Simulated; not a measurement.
## RbBr: B_T against temperature, fitted and tested on a withheld row

The database entry behind the starting cell differs from later determinations by our own check (about 0.5 % short), so it need not match the best structure at ambient conditions.

System: RbBr, 1 Rb and 1 Br in the cell, space group Fm-3m. Cell as run: a = 4.896, b = 4.896, c = 4.896 Å, angles 60.0, 60.0, 60.0°, 2 atoms. From the study “Quasi-harmonic thermodynamics of RbBr (Fm-3m)”.

Method: DFT r2SCAN, scalar-relativistic, plane waves, PAW. Settings shared by all rows: cutoff 580 eV, 8×8×8 k-mesh, fixed occupations, menu sort level, 2×2×2 q-mesh. The program's warnings: thermal expansion settings.

Quasi-harmonic; a, b, c are the run's own cell vectors.

The table, with one value held back:

```
temperature (K)  B_T (GPa)
              0      13.72
             25      13.69
             50      13.52
             75      13.30
            100      13.08
            125      12.85
            150      12.61
            175      12.37
            200      12.13
            225      11.88
            250      11.63
            275      11.37
         298.15      11.13
            300      11.11
            325      10.84
            350      10.57
            375      10.29
            400      10.01
            425       9.71
            450       9.41
            475       9.10
            500          ?
```

Q: Fit the rows given and predict the B_T at temperature = 500 K.

**Law.** Once most modes are excited, both the growth of the volume and the vibrations' own part of the curvature go almost in proportion to T, so B_T is close to a straight line. Only rows from 300 K up are used. In symbols, B_T = c0 + c1 τ, τ = T/100 K, with B_T in GPa.

**Fit.** Least squares on 8 rows: the means are 3.875 for τ and 10.13 for the value; the sums about the means are Sxx = 2.625 and Sxy = -3.01. So c1 = Sxy/Sxx = -1.1467 and c0 = 10.13 − c1 × 3.875 = 14.5733.

```
temperature (K)     τ  computed     fit  computed − fit
            300     3     11.11  11.133          -0.023
            325  3.25     10.84  10.847          -0.007
            350   3.5     10.57  10.560           0.010
            375  3.75     10.29  10.273           0.017
            400     4     10.01   9.986           0.024
            425  4.25      9.71   9.700           0.010
            450   4.5      9.41   9.413          -0.003
            475  4.75      9.10   9.126          -0.026
```

The modulus falls by 1.15 GPa for each 100 K, 10 % of its value at 300 K.

**Prediction.** At temperature = 500 K, τ = 5, so the law predicts 8.840 GPa. The computed value is 8.78 GPa, 0.060 below the prediction (0.7 % of it). The row lies beyond the fitted rows, so this is an extrapolation. The miss is 3.5 times the rms residual of the fit, 0.017.

Measured cost: 45 min on 4 threads of Arm Neoverse N1, shared host (DFPT phonons and thermal expansion, r2SCAN, RbBr, 2 atoms, k-mesh 8×8×8, cutoff 580 eV, q-mesh 2×2×2).

[Logs are printed without paths, hosts, clocks, repeated set-up lines and the standing remarks that a program may print on its own settings, such as how far it seeks lower states.]

[Hosts, paths, dates, database ids (printed as entryN), source tags and the programs' standing remarks are cut or masked in the printed files.]

[A step with changed settings may run another functional than the one named; its input shows which.]

[Pressures of single members of a volume series are the stress at the run's cutoff; with an incomplete basis they can lie off −dE/dV of the same runs, and they are not shown converged.]
